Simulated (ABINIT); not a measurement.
# Pt (Fm-3m): electron-phonon coupling

Aim: phonons of metallic Pt (Fm-3m) and how strongly they couple to the electrons.

Calculated with ABINIT 10.8.3; DFT PBEsol, scalar-relativistic, plane waves, PseudoDojo norm-conserving pseudopotentials.

Report form: the programs' logs are mostly left out.

## Step 1: Set-up

Symmetry: Fm-3m, No. 225, cubic system. The conventional cell has a = 3.922 Å, b = 3.922 Å, c = 3.922 Å, α = 90.00°, β = 90.00°, γ = 90.00°. Nearest to Pt lie 12 Pt at 2.77 Å.

## Step 2: A probe with smearing

A first run with smearing and empty bands tells whether the crystal has a gap, which decides between fixed occupations and smearing later on.

The input, probe.abi:

```
# ground state
tolvrs 1.0d-08
prtden 1
prtwf 1

# basis, mesh and filling
ecut 38.0
ngkpt 8 8 8
nshiftk 1
shiftk 0.0 0.0 0.0
istwfk *1
occopt 7
tsmear 0.005
nband 15
nstep 100
diemac 9.0
prtebands 0
prtgsr 0

# cell and atoms
acell 5.240458805 5.240458805 5.240458805
rprim 
    0.0 0.7071067812 0.7071067812
    0.7071067812 0.0 0.7071067812
    0.7071067812 0.7071067812 0.0
ntypat 1
znucl 78
natom 1
typat 1
xred 
    0.0 0.0 0.0
pp_dirpath "./pseudo"
pseudos "Pt.upf"
```

On the command line:

```bash
$ OMP_NUM_THREADS=1 mpirun -n 8 abinit probe.abi > probe.log
```

Run time: 3.5 s. Hardware: 8 MPI ranks of Arm Neoverse V1, shared host.

Numbers from this step:

| Property | Result |
| --- | --- |
| volume per atom | 15.08 Å³ |
| pressure | -2.675 GPa |
| gap on the k-mesh | 0 eV |

No gap opens on this mesh, so smearing is kept; the printed pressure holds the stress of the finite basis too.

## Step 3: Relaxing the cell and atoms

The harmonic expansion needs vanishing forces, and a free crystal bears no stress, so cell and atoms are brought to rest. Stress is more sensitive to the basis than forces are: the last 3 Ha under the cutoff are smoothed with ecutsm, and the cutoff is raised above that of the later runs.

The input, relax.abi:

```
# relaxation
ionmov 2
optcell 2
dilatmx 1.08
ntime 40
tolmxf 1.0d-05
tolvrs 1.0d-14
prtwf 0
prtden 0
chksymtnons 0

# basis, mesh and filling
ecut 47.0
ecutsm 3.0
ngkpt 12 12 12
nshiftk 1
shiftk 0.0 0.0 0.0
istwfk *1
occopt 7
tsmear 0.01
nband 15
nstep 100
diemac 1000000.0
prtebands 0
prtgsr 0

# cell and atoms
acell 5.240458805 5.240458805 5.240458805
rprim 
    0.0 0.7071067812 0.7071067812
    0.7071067812 0.0 0.7071067812
    0.7071067812 0.7071067812 0.0
ntypat 1
znucl 78
natom 1
typat 1
xred 
    0.0 0.0 0.0
pp_dirpath "./pseudo"
pseudos "Pt.upf"
```

On the command line:

```bash
$ OMP_NUM_THREADS=1 mpirun -n 8 abinit relax.abi > relax.log
```

Wall time 25 s (8 MPI ranks).

Step by step:

```csv
step,energy less that of the first step (eV),largest force (eV/Å),volume (Å³)
1,0.0000,0.0000,15.08
2,-0.0001,0.0000,15.04
3,-0.0001,0.0000,15.03
```

```csv
"conventional cell, symmetrised",before,after,change
a (Å),3.922,3.918,-0.1 %
b (Å),3.922,3.918,-0.1 %
c (Å),3.922,3.918,-0.1 %
volume (Å³/atom),15.08,15.03,-0.3 %
```

The relaxed structure:

```xyz
1
Lattice="0.0000 1.9589 1.9589 1.9589 0.0000 1.9589 1.9589 1.9589 0.0000" Properties=species:S:1:pos:R:3 pbc="T T T"
Pt    0.0000    0.0000    0.0000
```

This step gave:

| Quantity | Value |
| --- | --- |
| volume per atom | 15.03 Å³ |
| pressure | 6.44e-4 GPa |

The volume changes by -0.3 % in this run and stands -0.3 % from the first cell.

## Step 4: Self-consistent run for the response

First-order wavefunctions inherit every error of the ground state, hence the very tight tolvrs. Smearing stays on, as the first look found no gap above 0.3 eV.

The input, gs.abi:

```
# ground state
tolvrs 1.0d-16
prtden 1
prtwf 1

# basis, mesh and filling
ecut 38.0
ngkpt 12 12 12
nshiftk 1
shiftk 0.0 0.0 0.0
istwfk *1
occopt 7
tsmear 0.01
nband 15
nstep 100
diemac 1000000.0
prtebands 0
prtgsr 0

# cell and atoms
acell 5.235133448 5.235133448 5.235133448
rprim 
    0.0 0.7071067812 0.7071067812
    0.7071067812 0.0 0.7071067812
    0.7071067812 0.7071067812 0.0
ntypat 1
znucl 78
natom 1
typat 1
xred 
    0.0 0.0 0.0
pp_dirpath "./pseudo"
pseudos "Pt.upf"
```

On the command line:

```bash
$ OMP_NUM_THREADS=1 mpirun -n 8 abinit gs.abi > gs.log
```

It took 7.8 s on 8 MPI ranks; 62 s of CPU time.

This step gave:

```
pressure : -0.8085 GPa
```

The cell stands at -0.81 GPa: the relaxation ran with a smoothed and higher cutoff, and the difference is a stress of the finite basis.

## Step 5: Zone-centre response

At q = 0 one unit cell holds all displacements. The response is solved for single atoms along the cell's directions, and symmetry skips those that follow from others. The crystal is treated as a metal, which screens a static field, so no field response is asked.

The input, dfpt_gamma.abi:

```

# common to the responses
getwfk_filepath "gso_WFK"
kptopt 2
nqpt 1
qpt 0.0 0.0 0.0
asr 0
chneut 0

# displacements
rfphon 1
rfatpol 1 1
rfdir 1 1 1
tolvrs 1.0d-10
prtwf 0
prtpot 1

# basis, mesh and filling
ecut 38.0
ngkpt 12 12 12
nshiftk 1
shiftk 0.0 0.0 0.0
istwfk *1
occopt 7
tsmear 0.01
nband 15
nstep 100
diemac 1000000.0
prtebands 0
prtgsr 0

# cell and atoms
acell 5.235133448 5.235133448 5.235133448
rprim 
    0.0 0.7071067812 0.7071067812
    0.7071067812 0.0 0.7071067812
    0.7071067812 0.7071067812 0.0
ntypat 1
znucl 78
natom 1
typat 1
xred 
    0.0 0.0 0.0
pp_dirpath "./pseudo"
pseudos "Pt.upf"
```

On the command line:

```bash
$ OMP_NUM_THREADS=1 mpirun -n 8 abinit dfpt_gamma.abi > dfpt_gamma.log
```

Run time: 22 s. Hardware: 8 MPI ranks.

With one atom there are acoustic modes alone, which should vanish; they come out at 1.78 cm⁻¹ in size, the error that the sum rule removes later.

## Step 6: Linear response on the mesh

Linear response treats each wavevector of the 4×4×4 mesh in the unit cell; the first-order potentials are kept for the electron-phonon matrix elements.

The input, dfpt_q.abi:

```
ndtset 7

# wavevectors
qpt1 0.25 0.0 0.0
qpt2 0.5 0.0 0.0
qpt3 0.25 0.25 0.0
qpt4 0.5 0.25 0.0
qpt5 -0.25 0.25 0.0
qpt6 0.5 0.5 0.0
qpt7 -0.25 0.5 0.25

# displacements
getwfk_filepath "gso_WFK"
getwfq_filepath "gso_WFK"
kptopt 3
nqpt 1
rfphon 1
rfatpol 1 1
rfdir 1 1 1
tolvrs 1.0d-10
prtwf 0
prtpot 1

# basis, mesh and filling
ecut 38.0
ngkpt 12 12 12
nshiftk 1
shiftk 0.0 0.0 0.0
istwfk *1
occopt 7
tsmear 0.01
nband 15
nstep 100
diemac 1000000.0
prtebands 0
prtgsr 0

# cell and atoms
acell 5.235133448 5.235133448 5.235133448
rprim 
    0.0 0.7071067812 0.7071067812
    0.7071067812 0.0 0.7071067812
    0.7071067812 0.7071067812 0.0
ntypat 1
znucl 78
natom 1
typat 1
xred 
    0.0 0.0 0.0
pp_dirpath "./pseudo"
pseudos "Pt.upf"
```

On the command line:

```bash
$ OMP_NUM_THREADS=1 mpirun -n 8 abinit dfpt_q.abi > dfpt_q.log
```

It took 29 min on 8 MPI ranks.

Numbers from this step:

```yaml
lowest_mode_on_the_q_mesh_acoustic_ones_at_the_zone_centre_apart: 55.53 cm⁻¹
```

Frequencies (cm⁻¹) before the sum rule at the irreducible wavevectors but Γ, which is solved apart; negative means imaginary. Frequencies by wavevector:

```csv
q (fractions),star,mode 1,mode 2,mode 3
0.25 0 0,8,55.53,55.53,135.9
0.5 0 0,4,93.5,93.5,197.2
0.25 0.25 0,6,80.55,80.55,139.8
0.5 0.25 0,24,109.2,117.3,179.2
-0.25 0.25 0,12,78.45,116.3,168.5
0.5 0.5 0,3,129.2,129.2,191.6
-0.25 0.5 0.25,6,112.3,155.5,155.5
```

## Step 7: Dispersion

anaddb transforms the dynamical matrices to force constants and back along the path; points of the mesh come back as solved, but for the sum rule and, in polar crystals, the LO-TO term at Γ; the rest is interpolation.

The input, anaddb.abi:

```
ddb_filepath "all_DDB"
output_file "anaddb.abo"
outdata_prefix "anaddb"
ifcflag 1
ngqpt 4 4 4
nqshft 1
q1shft 0.0 0.0 0.0
asr 1
chneut 0
dipdip 0
dipquad 0
quadquad 0
enunit 0
eivec 0
nph1l 62
qph1l 
    0.0 0.0 0.0 1.0
    0.05 0.0 0.05 1.0
    0.1 0.0 0.1 1.0
    0.15 0.0 0.15 1.0
    0.2 0.0 0.2 1.0
    0.25 0.0 0.25 1.0
    0.3 0.0 0.3 1.0
    0.35 0.0 0.35 1.0
    0.4 0.0 0.4 1.0
    0.45 0.0 0.45 1.0
    0.5 0.0 0.5 1.0
    0.5125 0.025 0.5125 1.0
    0.525 0.05 0.525 1.0
    0.5375 0.075 0.5375 1.0
    0.55 0.1 0.55 1.0
    0.5625 0.125 0.5625 1.0
    0.575 0.15 0.575 1.0
    0.5875 0.175 0.5875 1.0
    0.6 0.2 0.6 1.0
    0.6125 0.225 0.6125 1.0
    0.625 0.25 0.625 1.0
    0.375 0.375 0.75 1.0
    0.3375 0.3375 0.675 1.0
    0.3 0.3 0.6 1.0
    0.2625 0.2625 0.525 1.0
    0.225 0.225 0.45 1.0
    0.1875 0.1875 0.375 1.0
    0.15 0.15 0.3 1.0
    0.1125 0.1125 0.225 1.0
    0.075 0.075 0.15 1.0
    0.0375 0.0375 0.075 1.0
    0.0 0.0 0.0 1.0
    0.05 0.05 0.05 1.0
    0.1 0.1 0.1 1.0
    0.15 0.15 0.15 1.0
    0.2 0.2 0.2 1.0
    0.25 0.25 0.25 1.0
    0.3 0.3 0.3 1.0
    0.35 0.35 0.35 1.0
    0.4 0.4 0.4 1.0
    0.45 0.45 0.45 1.0
    0.5 0.5 0.5 1.0
    0.5 0.475 0.525 1.0
    0.5 0.45 0.55 1.0
    0.5 0.425 0.575 1.0
    0.5 0.4 0.6 1.0
    0.5 0.375 0.625 1.0
    0.5 0.35 0.65 1.0
    0.5 0.325 0.675 1.0
    0.5 0.3 0.7 1.0
    0.5 0.275 0.725 1.0
    0.5 0.25 0.75 1.0
    0.5 0.225 0.725 1.0
    0.5 0.2 0.7 1.0
    0.5 0.175 0.675 1.0
    0.5 0.15 0.65 1.0
    0.5 0.125 0.625 1.0
    0.5 0.1 0.6 1.0
    0.5 0.075 0.575 1.0
    0.5 0.05 0.55 1.0
    0.5 0.025 0.525 1.0
    0.5 0.0 0.5 1.0
```

The input, mrgddb.in:

```
all_DDB
merged
8
dfpt_gammao_DDB
dfpt_qo_DS1_DDB
dfpt_qo_DS2_DDB
dfpt_qo_DS3_DDB
dfpt_qo_DS4_DDB
dfpt_qo_DS5_DDB
dfpt_qo_DS6_DDB
dfpt_qo_DS7_DDB
```

On the command line:

```bash
$ mrgddb < mrgddb.in > mrgddb.log
$ OMP_NUM_THREADS=1 anaddb anaddb.abi > anaddb.log
```

Elapsed: 0.52 s, on 1 thread.

Read from the output:

| Quantity | Value |
| --- | --- |
| lowest frequency on the path | 0 cm⁻¹ |

Anaddb. The phonon branches at the labelled points (cm⁻¹):

```csv
point,branch 1,branch 2,branch 3
Γ,0,0,0
halfway,81,81,140
X,129,129,192
halfway,126,132,186
U,116,144,169
jump to K,116,144,169
halfway,56,85,152
Γ,0,0,0
halfway,56,56,136
L,94,94,197
halfway,100,123,180
W,112,156,156
halfway,121,136,180
X,129,129,192
```

All branches are real along the path.

## Step 8: Density of states

Sums over the zone need many more wavevectors than were solved, so the interpolation is sampled on a dense mesh.

The input, anaddb.abi:

```
ddb_filepath "all_DDB"
output_file "anaddb.abo"
outdata_prefix "anaddb"
ifcflag 1
ngqpt 4 4 4
nqshft 1
q1shft 0.0 0.0 0.0
asr 1
chneut 0
dipdip 0
dipquad 0
quadquad 0
prtdos 2
ng2qpt 20 20 20
dosdeltae 4.5563e-06
ntemper 11
temperinc 100.0
tempermin 0.0
```

On the command line:

```bash
$ OMP_NUM_THREADS=1 anaddb anaddb.abi > anaddb.log
```

Wall time 0.67 s (1 thread).

This step gave:

| Quantity | Value |
| --- | --- |
| share of modes beyond 3i cm⁻¹ on the dense interpolated mesh | 0 |
| zero-point energy per atom | 22.62 meV |
| heat capacity at 300 K | 24.18 J/(mol atoms K) |
| vibrational entropy at 300 K | 40.46 J/(mol atoms K) |

Tetrahedra. Table of phonon density of states by wavenumber; read off at these points:

wavenumber (cm⁻¹), phonon density of states (1/cm⁻¹/cell) and a bar:
```
      0.0     0.0000 
     10.0     0.0002 
     20.0     0.0013 #
     30.0     0.0028 ##
     40.0     0.0043 ###
     50.0     0.0063 #####
     60.0     0.0087 ######
     70.0     0.0118 #########
     80.0     0.0164 ############
     90.0     0.0250 ###################
     95.0     0.0361 ###########################
    100.0     0.0350 ##########################
    110.0     0.0347 ##########################
    120.0     0.0243 ##################
    130.0     0.0207 ###############
    140.0     0.0158 ############
    150.0     0.0093 #######
    160.0     0.0108 ########
    170.0     0.0355 ##########################
    177.0     0.0406 ##############################
    180.0     0.0280 #####################
    190.0     0.0091 #######
    200.0     0.0000
```

Harmonic thermodynamic functions per atom, summed over the density of states scaled to three modes an atom; melting is ignored. Thermodynamic functions:

```csv
T (K),F_vib (meV/atom),S (J/mol-atom/K),C_V (J/mol-atom/K)
0,22.62,0,0
50,21.79,5.308,10.57
100,16.26,15.84,19.22
200,-8.57,30.81,23.27
300,-45.81,40.46,24.18
400,-91.54,47.46,24.51
500,-143.7,52.95,24.66
600,-201,57.46,24.75
700,-262.5,61.27,24.8
800,-327.8,64.59,24.83
900,-396.3,67.52,24.86
1000,-467.6,70.14,24.87
```

At 300 K the heat capacity has reached 97 % of the Dulong-Petit value.

## Step 9: Levels on a dense mesh

The coupling is a sum over pairs of states at the Fermi level and needs a much denser mesh than the density does.

The input, nscf.abi:

```
# bands on a dense mesh
iscf -2
getden_filepath "gso_DEN"
tolwfr 1.0d-16
nbdbuf 2
prtwf 1

# basis, mesh and filling
ecut 38.0
ngkpt 24 24 24
nshiftk 1
shiftk 0.0 0.0 0.0
istwfk *1
occopt 7
tsmear 0.01
nband 15
nstep 100
diemac 1000000.0
prtebands 0
prtgsr 0

# cell and atoms
acell 5.235133448 5.235133448 5.235133448
rprim 
    0.0 0.7071067812 0.7071067812
    0.7071067812 0.0 0.7071067812
    0.7071067812 0.7071067812 0.0
ntypat 1
znucl 78
natom 1
typat 1
xred 
    0.0 0.0 0.0
pp_dirpath "./pseudo"
pseudos "Pt.upf"
```

On the command line:

```bash
$ OMP_NUM_THREADS=1 mpirun -n 8 abinit nscf.abi > nscf.log
```

Run time: 24 s. Hardware: 8 MPI ranks.

## Step 10: Electron-phonon sums

The double-delta sum over the Fermi surface is done by tetrahedra, which need no width.

The input, eph.abi:

```
# electron-phonon driver
optdriver 7
eph_task 1
getwfk_filepath "nscfo_WFK"
getddb_filepath "all_DDB"
getdvdb_filepath "all_DVDB"
ddb_ngqpt 4 4 4
eph_intmeth 2
eph_fsewin 0.15
symdynmat 0
dipdip 0
dipquad 0
quadquad 0
ph_ngqpt 12 12 12
ph_nqshift 1
ph_qshift 0.0 0.0 0.0
ph_intmeth 1
ph_smear 3.0 meV
ph_ndivsm 8
ph_nqpath 3
ph_qpath 
    0.0 0.0 0.0
    0.5 0.0 0.5
    0.625 0.25 0.625
prtphdos 0

# basis, mesh and filling
ecut 38.0
ngkpt 24 24 24
nshiftk 1
shiftk 0.0 0.0 0.0
istwfk *1
occopt 7
tsmear 0.01
nband 15
nstep 100
diemac 1000000.0
prtebands 0
prtgsr 0

# cell and atoms
acell 5.235133448 5.235133448 5.235133448
rprim 
    0.0 0.7071067812 0.7071067812
    0.7071067812 0.0 0.7071067812
    0.7071067812 0.7071067812 0.0
ntypat 1
znucl 78
natom 1
typat 1
xred 
    0.0 0.0 0.0
pp_dirpath "./pseudo"
pseudos "Pt.upf"
```

On the command line:

```bash
$ mrgdv merge all_DVDB dfpt_gammao_POT1 dfpt_qo_DS1_POT1 dfpt_qo_DS1_POT2 dfpt_qo_DS2_POT1 dfpt_qo_DS2_POT2 dfpt_qo_DS3_POT1 dfpt_qo_DS4_POT1 dfpt_qo_DS4_POT2 dfpt_qo_DS4_POT3 dfpt_qo_DS5_POT1 dfpt_qo_DS5_POT3 dfpt_qo_DS6_POT1 dfpt_qo_DS7_POT1 dfpt_qo_DS7_POT2
$ OMP_NUM_THREADS=1 mpirun -n 8 abinit eph.abi > eph.log
```

Run time: 93 s. Hardware: 8 MPI ranks; 12 min of CPU time.

Read from the output:

```yaml
electron_phonon_coupling_constant: 0.4896
density_of_states_at_the_fermi_level: 2.155 states/eV/cell
logarithmic_mean_frequency_weighted_by_the_coupling: 151.9 K
```

Couplings of single modes at the solved wavevectors; frequencies and widths converted from Hartree. Mode couplings:

```csv
q (fractions),mode,frequency (cm⁻¹),lambda,linewidth (GHz)
0.25 0 0,1,55.6,0.2709,21.05
0.25 0 0,2,55.6,0.2693,20.93
0.25 0 0,3,135.9,0.1495,69.51
0.5 0 0,1,93.5,0.1531,33.7
0.5 0 0,2,93.5,0.1519,33.44
0.5 0 0,3,197.2,0.0424,41.5
0.25 0.25 0,1,80.6,0.1123,18.35
0.25 0.25 0,2,80.6,0.1124,18.37
0.25 0.25 0,3,139.8,0.1692,83.18
0.5 0.25 0,1,109.2,0.092,27.59
0.5 0.25 0,2,117.3,0.183,63.4
0.5 0.25 0,3,179.2,0.0417,33.74
-0.25 0.25 0,1,78.5,0.3612,55.98
-0.25 0.25 0,2,116.3,0.1774,60.37
-0.25 0.25 0,3,168.5,0.0931,66.51
0.5 0.5 0,1,129.2,0.35,147.1
0.5 0.5 0,2,129.2,0.3511,147.6
0.5 0.5 0,3,191.6,0.6837,631.6
-0.25 0.5 0.25,1,112.4,0.3241,103
-0.25 0.5 0.25,2,155.5,0.0654,39.83
-0.25 0.5 0.25,3,155.5,0.0654,39.84
```

ω_log is not in the output file: it is worked out here from the mode couplings with the weights of the stars. The run also writes an interpolated α²F; it is smeared by 3 meV, which distorts soft spectra, and is not used here.

λ sums to 0.49 on the q mesh, where the acoustic modes at Γ count as zero; the strongest single coupling, 0.68, is that of mode 3 at q = (0.5 0.5 0) (the Gaussian sums give totals of 0.35 and 0.27), a spike that the Gaussian sums don't show.

## Step 11: Coupling on the Fermi surface

The same sum with Gaussians of 0.14 eV shows how far λ hangs on the way of summing.

Changes to eph.abi since step 10:

```diff
@@ -7,3 +7,4 @@
 ddb_ngqpt 4 4 4
-eph_intmeth 2
+eph_intmeth 1
+eph_fsmear 0.005
 eph_fsewin 0.15
```

On the command line:

```bash
$ OMP_NUM_THREADS=1 mpirun -n 8 abinit eph.abi > eph.log
```

It took 2.5 min on 8 MPI ranks; 20 min of CPU time.

Read from the output:

```
electron-phonon coupling constant                   : 0.3481
logarithmic mean frequency weighted by the coupling : 143.6 K
```

Couplings of single modes at the solved wavevectors; frequencies and widths converted from Hartree. Mode couplings:

```csv
q (fractions),mode,frequency (cm⁻¹),lambda,linewidth (GHz)
0.25 0 0,1,55.6,0.2088,16.22
0.25 0 0,2,55.6,0.2088,16.22
0.25 0 0,3,135.9,0.073,33.92
0.5 0 0,1,93.5,0.108,23.78
0.5 0 0,2,93.5,0.108,23.78
0.5 0 0,3,197.2,0.0277,27.08
0.25 0.25 0,1,80.6,0.1157,18.9
0.25 0.25 0,2,80.6,0.1157,18.9
0.25 0.25 0,3,139.8,0.0913,44.87
0.5 0.25 0,1,109.2,0.0914,27.41
0.5 0.25 0,2,117.3,0.1661,57.56
0.5 0.25 0,3,179.2,0.0348,28.13
-0.25 0.25 0,1,78.5,0.2801,43.41
-0.25 0.25 0,2,116.3,0.1379,46.94
-0.25 0.25 0,3,168.5,0.058,41.43
0.5 0.5 0,1,129.2,0.1118,47.02
0.5 0.5 0,2,129.2,0.1118,47.02
0.5 0.5 0,3,191.6,0.0488,45.12
-0.25 0.5 0.25,1,112.4,0.1974,62.72
-0.25 0.5 0.25,2,155.5,0.0595,36.21
-0.25 0.5 0.25,3,155.5,0.0595,36.21
```

ω_log is not in the output file: it is worked out here from the mode couplings with the weights of the stars. The run also writes an interpolated α²F; it is smeared by 3 meV, which distorts soft spectra, and is not used here.

λ sums to 0.35 on the q mesh, where the acoustic modes at Γ count as zero, against 0.49 by tetrahedra; the strongest single coupling, 0.28, is that of mode 1 at q = (-0.25 0.25 0).

## Step 12: Electron-phonon sums

The same sum with Gaussians of 0.27 eV shows how far λ hangs on the way of summing.

Changes to eph.abi since step 11:

```diff
@@ -8,3 +8,3 @@
 eph_intmeth 1
-eph_fsmear 0.005
+eph_fsmear 0.01
 eph_fsewin 0.15
```

Elapsed: 2.6 min, on 8 MPI ranks.

Numbers from this step:

| Item | Value |
| --- | --- |
| electron-phonon coupling constant | 0.2673 |
| logarithmic mean frequency weighted by the coupling | 144.3 K |

Couplings of single modes at the solved wavevectors; frequencies and widths converted from Hartree. Mode couplings:

```csv
q (fractions),mode,frequency (cm⁻¹),lambda,linewidth (GHz)
0.25 0 0,1,55.6,0.1596,12.4
0.25 0 0,2,55.6,0.1596,12.4
0.25 0 0,3,135.9,0.0524,24.34
0.5 0 0,1,93.5,0.0698,15.37
0.5 0 0,2,93.5,0.0698,15.37
0.5 0 0,3,197.2,0.0181,17.72
0.25 0.25 0,1,80.6,0.0976,15.94
0.25 0.25 0,2,80.6,0.0976,15.94
0.25 0.25 0,3,139.8,0.0676,33.25
0.5 0.25 0,1,109.2,0.0764,22.93
0.5 0.25 0,2,117.3,0.1347,46.67
0.5 0.25 0,3,179.2,0.0289,23.34
-0.25 0.25 0,1,78.5,0.1956,30.32
-0.25 0.25 0,2,116.3,0.0938,31.94
-0.25 0.25 0,3,168.5,0.0388,27.74
0.5 0.5 0,1,129.2,0.0792,33.32
0.5 0.5 0,2,129.2,0.0792,33.32
0.5 0.5 0,3,191.6,0.0347,32.03
-0.25 0.5 0.25,1,112.4,0.1655,52.59
-0.25 0.5 0.25,2,155.5,0.0545,33.18
-0.25 0.5 0.25,3,155.5,0.0545,33.18
```

ω_log is not in the output file: it is worked out here from the mode couplings with the weights of the stars. The run also writes an interpolated α²F; it is smeared by 3 meV, which distorts soft spectra, and is not used here.

λ sums to 0.27 on the q mesh, where the acoustic modes at Γ count as zero, against 0.49 by tetrahedra; the strongest single coupling, 0.20, is that of mode 1 at q = (-0.25 0.25 0).

## Step 13: The ways of summing compared

On a dense enough mesh, tetrahedra and narrow Gaussians give the same coupling.

λ by way of summing:

```csv
Fermi-surface sums,lambda (q mesh),ω_log (K),CPU time (s)
tetrahedra,0.4896,151.9,741
Gaussian 0.005 Ha,0.3481,143.6,1219
Gaussian 0.01 Ha,0.2673,144.3,1230
```

An estimate of Tc was made after this but is left out: it hangs exponentially on λ, which these sums or this cell don't settle.

On the q mesh λ spans 0.27 to 0.49, so the value hangs on the way of summing and is not settled.

## Step 14: Summary of results

| Property | Result |
| --- | --- |
| space group after relaxation | Fm-3m |
| volume per atom | 15.0 Å³ |
| q mesh | 4×4×4 |
| lowest mode on the q mesh (acoustic ones at the zone centre apart) | 55.5 cm⁻¹ |
| zero-point energy per atom | 22.6 meV |
| heat capacity at 300 K | 24.2 J/(mol atoms K) |
| vibrational entropy at 300 K | 40.5 J/(mol atoms K) |
| electron-phonon coupling constant | 0.490 |
| logarithmic mean frequency weighted by the coupling | 151.9 K |
| density of states at the Fermi level | 2.16 states/eV/cell |
| imaginary modes on the q mesh | none |

In words: These meshes don't fix the electron-phonon coupling of Pt (Fm-3m): λ on the q mesh runs from 0.27 to 0.49 with the way of summing, weak coupling throughout. Pt (Fm-3m) is dynamically stable on the 4×4×4 mesh; its spectrum reaches 197 cm⁻¹. The base run prints -0.81 GPa, mostly the error of a finite basis; the relaxation, with a smoothed and higher cutoff, had brought the cell to rest. These are harmonic frequencies at zero temperature: anharmonic shifts and linewidths and thermal expansion are left out. Spin-orbit coupling is left out, which can matter for the heavy elements here. In a metal the frequencies hang on the k mesh and the smearing, most of all near Kohn anomalies.

[Host names and launcher messages were left out of these logs when they were recorded.]

[Logs are printed without paths, hosts, clocks, repeated set-up lines and the standing remarks that a program may print on its own settings, such as how far it seeks lower states.]

[Hosts, paths, dates, database ids (printed as entryN), source tags and the programs' standing remarks are cut or masked in the printed files.]
